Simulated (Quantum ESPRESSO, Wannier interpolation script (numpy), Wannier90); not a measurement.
# Strain and the Hall conductivities of TiC, part 2 of 2

How sensitive is the Hall response of TiC to the lattice?

Quantum ESPRESSO and Wannier90; PBE, plane waves, spinors with spin–orbit coupling; Wannier interpolation.

So far. Step 6 (Interpolation on dense meshes): On the meshes from coarse to fine the spin Hall component z:xy at 300 K reads -156, -154 and -155 (hbar/e) S/cm. The last step changes it by under 1 %, so at the Fermi energy the sum has settled for this model. Step 7 (SCF on spinors, Quantum ESPRESSO): The run, held to time reversal, converged; its Fermi energy lies at 16.38 eV on this program's zero.

The database entry behind the starting cell differs from later determinations by our own check (0.1 to 0.3 % short, probably kX units), so it need not match the best structure at ambient conditions.

**9. Sums over the zone**

Level of this step: Wannier interpolation of PBE plane-wave DFT on spinors with spin-orbit coupling, PseudoDojo norm-conserving fully relativistic potentials; rigid bands, intrinsic parts (Wannier interpolation script (numpy)).

The same sums are made on Wannier90's model.

The input, berry.in:

```
seed = w
model = wannier90
reduce_mesh = true
fermi_energy = 16.38331
temperature = 300
threads = 8
electrons = 8
meshes = 42 42 42  84 84 84  132 132 132
outer_window = 3.36 62.18
frozen_window = 3.36 19.38
l_leaves_out = 2  # p shells of the metals
broadening = 0.05
```

Run with:

```console
$ python berry.py berry.in
```

Output:

```text
Wannier interpolation of Berry-phase quantities

 bands 54, functions 26, k-points 216 (6 6 6), neighbours 8
 states in the outer window: 44 to 52; frozen: 8 to 18
 subspace: Omega_I = 15.8793 A^2 [...]; least singular value of the projections 1.40e-01; [...]; share on the trial orbitals 0.9945
 total spread 28.2455 A^2
   n      centre (A)                     spread (A^2)
   1    0.0000    0.0000    0.0000     1.9208
   2    0.0000    0.0000    0.0000     1.9208
   3    0.0000    0.0000    0.0000     1.9077
   4    0.0000    0.0000    0.0000     1.9077
   5    0.0000    0.0000    0.0000     1.9077
   6    0.0000    0.0000    0.0000     1.9077
[...]
sums are averaged over 96 operations of the point group (48 with time reversal)
 Fermi level of the model for 8 electrons at 300 K: 16.3943 eV (+11 meV from the typed one)
 model ready after 5 s

 anomalous Hall conductivity at the Fermi level (S/cm)
   mesh            T = 0: yz          zx          xy    |  T: yz          zx          xy       seconds   points summed
   42   42   42          0.0         0.0         0.0  |         0.0         0.0         0.0      12.3     74088
   84   84   84          0.0         0.0         0.0  |         0.0         0.0         0.0       4.3     22464
  132  132  132          0.0         0.0         0.0  |         0.0         0.0         0.0      12.3     70848
 mesh 42 42 42: spin Hall z:xy x:yz y:zx    -243.3    -243.3    -243.3; orbital     996.8     996.8     996.8; Nernst   0.000   0.000   0.000
 mesh 84 84 84: spin Hall z:xy x:yz y:zx    -244.9    -244.9    -244.9; orbital     998.2     998.2     998.2; Nernst   0.000   0.000   0.000
 mesh 132 132 132: spin Hall z:xy x:yz y:zx    -245.0    -245.0    -245.0; orbital     998.1     998.1     998.1; Nernst   0.000   0.000   0.000
 largest part removed by the averaging on the shifted mesh 42 42 42 (noise of model and mesh): ahc 0, shc 2, ohc 100

 at the Fermi level, T = 300 K: states below 8.000, density of states 0.260 /eV a cell
[...]
plasma energies xx yy zz (eV):    3.682    3.682    3.682
[...]
spin Hall conductivity ((hbar/e) S/cm); rows current, columns field
   x         0.0        0.0        0.0
             0.0        0.0     -245.0
             0.0      245.0        0.0
   y         0.0        0.0      245.0
             0.0        0.0        0.0
          -245.0        0.0        0.0
   z         0.0     -245.0        0.0
           245.0        0.0        0.0
             0.0        0.0        0.0
 orbital (atom-centred) Hall conductivity ((hbar/e) S/cm); rows current, columns field
   x         0.0        0.0        0.0
             0.0        0.0      998.1
             0.0     -998.1        0.0
   y         0.0        0.0     -998.1
             0.0        0.0        0.0
           998.1        0.0        0.0
   z         0.0      998.1        0.0
          -998.1        0.0        0.0
             0.0        0.0        0.0
[...]
done after 34 s
```

The job ended after 34 s (8 threads of Arm Neoverse V2, shared host; peak memory 0.47 GiB).

The model follows the run's bands within 1.5 eV of the Fermi energy to 10 meV r.m.s. and 42 meV at worst, inside the 50 and 400 meV that were set as limits.

On the meshes from coarse to fine the spin Hall component z:xy at 300 K reads -243, -245 and -245 (hbar/e) S/cm. The last step changes it by under 1 %, so at the Fermi energy the sum has settled for this model.

**10. The other members**

The remaining members follow the same steps, on meshes that follow the cell. Their meshes and the values on the three meshes of the zone sum are listed; a run whose values don't stand shows the reason.

| run | SCF mesh | Wannier mesh | finest sum | spin Hall value on the three meshes |
| --- | --- | --- | --- | --- |
| volume strain -0.060 | 9×9×9 | 6×6×6 | 126×126×126 | -224, -225, -225 |
| volume strain -0.040 | 8×8×8 | 6×6×6 | 126×126×126 | -202, -202, -202 |
| volume strain -0.020 | 8×8×8 | 6×6×6 | 126×126×126 | -178, -176, -176 |
| volume strain +0.020 | 8×8×8 | 6×6×6 | 126×126×126 | -136, -135, -135 |
| volume strain +0.040 | 8×8×8 | 5×5×5 | 125×125×125 | -108, -107, -107 |
| volume strain +0.060 | 8×8×8 | 5×5×5 | 125×125×125 | -101, -99, -99 |
| volume strain +0.080 | 8×8×8 | 5×5×5 | 125×125×125 | -93, -90, -92 |

**11. The runs together**

| run | spin Hall conductivity ((hbar/e) S/cm) | miss along the path near the Fermi energy, r.m.s. (eV) |
| --- | --- | --- |
| unstrained | -155 | 0.0088 |
| volume strain -0.080 | -245 | 0.01 |
| volume strain -0.060 | -225 | 0.0094 |
| volume strain -0.040 | -202 | 0.0096 |
| volume strain -0.020 | -176 | 0.0092 |
| volume strain +0.020 | -135 | 0.0088 |
| volume strain +0.040 | -107 | 0.0135 |
| volume strain +0.060 | -99 | 0.0121 |
| volume strain +0.080 | -92 | 0.0119 |

The runs together, line z:xy. Spin Hall conductivity, z:xy against shift of the Fermi energy, zero at the neutral filling; values in (hbar/e) S/cm:

| shift of the Fermi energy (eV) | unstrained | volume strain -0.080 | volume strain -0.060 | volume strain -0.040 | volume strain -0.020 | volume strain +0.020 |
| --- | --- | --- | --- | --- | --- | --- |
| -1.50 | -4.7 | -1.5 | -2 | -3.5 | -3.8 | -5.6 |
| -1.40 | -4.7 | -2.1 | -2.7 | -3.2 | -3.8 | -5.4 |
| -1.25 | -5.6 | -3.7 | -4.5 | -4.4 | -4.9 | -6 |
| -1.15 | -7.1 | -6.1 | -5.8 | -6.3 | -6.6 | -7.2 |
| -1.00 | -10.2 | -10.1 | -10 | -10.1 | -10.1 | -10.3 |
| -0.90 | -13 | -14.5 | -13.7 | -13.4 | -13.3 | -13.2 |
| -0.80 | -18.4 | -20 | -19.8 | -19.2 | -18.9 | -18.1 |
| -0.65 | -31.3 | -36.6 | -35.2 | -33.2 | -32.2 | -30.7 |
| -0.55 | -53.1 | -66.2 | -61.9 | -58.3 | -55 | -51.2 |
| -0.40 | -281 | -319 | -317 | -300 | -294 | -272 |
| -0.30 | -298 | -290 | -296 | -298 | -298 | -298 |
| -0.20 | -256 | -253 | -255 | -255 | -256 | -258 |
| -0.05 | -224 | -257 | -255 | -250 | -238 | -205 |
| 0.00 | -155 | -245 | -225 | -202 | -176 | -135 |
| 0.05 | -104 | -189 | -158 | -135 | -117 | -92.6 |
| 0.20 | -66.5 | -80.1 | -74.9 | -71.3 | -68.4 | -62.4 |
| 0.30 | -63.3 | -70.2 | -67.8 | -65.9 | -64.8 | -60.6 |
| 0.40 | -67.7 | -71.5 | -71.4 | -70.2 | -68.3 | -65.4 |
| 0.55 | -42.4 | -45.3 | -45.7 | -44.6 | -44 | -43 |
| 0.65 | -31.1 | -29.5 | -29.2 | -30.4 | -30.6 | -33.3 |
| 0.80 | -36.1 | -39.3 | -39.6 | -38.6 | -37.3 | -35 |
| 0.90 | -31.7 | -28.5 | -28.9 | -29.4 | -30.4 | -36.1 |
| 1.00 | -81.8 | -37.2 | -46.3 | -55.8 | -71.9 | -99.7 |
| 1.15 | -71.8 | -95.5 | -96.7 | -88.1 | -75 | -65.1 |
| 1.25 | -59.8 | -68.9 | -65.3 | -61.6 | -59.3 | -55.3 |
| 1.40 | -46.6 | -50.1 | -52.9 | -56.1 | -52.8 | -42.4 |
| 1.50 | -47.9 | -49.5 | -43.9 | -49.9 | -46.1 | -39.1 |

The three components z:xy, x:yz and y:zx, in (ħ/e) S/cm:

| run | z:xy | x:yz | y:zx |
| --- | --- | --- | --- |
| unstrained | -155 | -155 | -155 |
| volume strain -0.080 | -245 | -245 | -245 |
| volume strain -0.060 | -225 | -225 | -225 |
| volume strain -0.040 | -202 | -202 | -202 |
| volume strain -0.020 | -176 | -176 | -176 |
| volume strain +0.020 | -135 | -135 | -135 |
| volume strain +0.040 | -107 | -107 | -107 |
| volume strain +0.060 | -99 | -99 | -99 |
| volume strain +0.080 | -92 | -92 | -92 |

**12. A fit, tried on a run left out**

If no state crosses the Fermi energy abruptly, the value should move smoothly with the strain ε, and a parabola σ = c0 + c1 ε + c2 ε² should hold the slope and its change. Runs flagged as in doubt, or whose last mesh step exceeds 10 %, are not used. The run “volume strain +0.020” is left out of the fit.

| ε | computed ((hbar/e) S/cm) | fit | residual |
| --- | --- | --- | --- |
| -0.080 | -245 | -250 | 5 |
| -0.060 | -225 | -223 | -2 |
| -0.040 | -202 | -198 | -4 |
| -0.020 | -176 | -175 | -1 |
| 0.000 | -155 | -153 | -2 |
| 0.040 | -107 | -116 | 9 |
| 0.060 | -99 | -101 | 2 |
| 0.080 | -92 | -87 | -5 |

Least squares gives c0 = -153.2, c1 = 1019 and c2 = -2345 (hbar/e) S/cm, with an r.m.s. residual of 4.6. At ε = 0.020 the fit gives (-153.2) + (1019) × (0.020) + (-2345) × (0.020)² = -134, and the run left out has -135.

**13. Summary of results**

- spin Hall conductivity z:xy, unstrained: -155 (hbar/e) S/cm
- spin Hall conductivity z:xy, volume strain -0.080: -245 (hbar/e) S/cm
- spin Hall conductivity z:xy, volume strain -0.060: -225 (hbar/e) S/cm
- spin Hall conductivity z:xy, volume strain -0.040: -202 (hbar/e) S/cm
- spin Hall conductivity z:xy, volume strain -0.020: -176 (hbar/e) S/cm
- spin Hall conductivity z:xy, volume strain +0.020: -135 (hbar/e) S/cm
- spin Hall conductivity z:xy, volume strain +0.040: -107 (hbar/e) S/cm
- spin Hall conductivity z:xy, volume strain +0.060: -99 (hbar/e) S/cm
- spin Hall conductivity z:xy, volume strain +0.080: -92 (hbar/e) S/cm

In words: The three components, equal by symmetry, span -245 to -92 (ħ/e) S/cm over the 9 runs whose values stand. Atoms moved with the cell and were not relaxed. The fit misses the run left out by 1 (hbar/e) S/cm, against a spread of 153 over the series. All runs share the errors of the recipe, which such a test can't show. Only the intrinsic part is computed; wherever there are carriers, scattering adds side-jump and skew parts of either sign.

[Logs and program files are shortened in this print: banners, set-up blocks, solver, clock and traceback lines can be left out without a mark of their own.]

[Logs are printed without paths, hosts, clocks, repeated set-up lines and the standing remarks that a program may print on its own settings, such as how far it seeks lower states.]

[Hosts, paths, dates, database ids (printed as entryN), source tags and the programs' standing remarks are cut or masked in the printed files.]

[Where a cell is said to come from a database of computed structures, the database is the Materials Project.]

[Lattice constants of own cells that a recipe calls measured were typed without a cited source.]

[This study's Quantum ESPRESSO runs used version 7.5.]
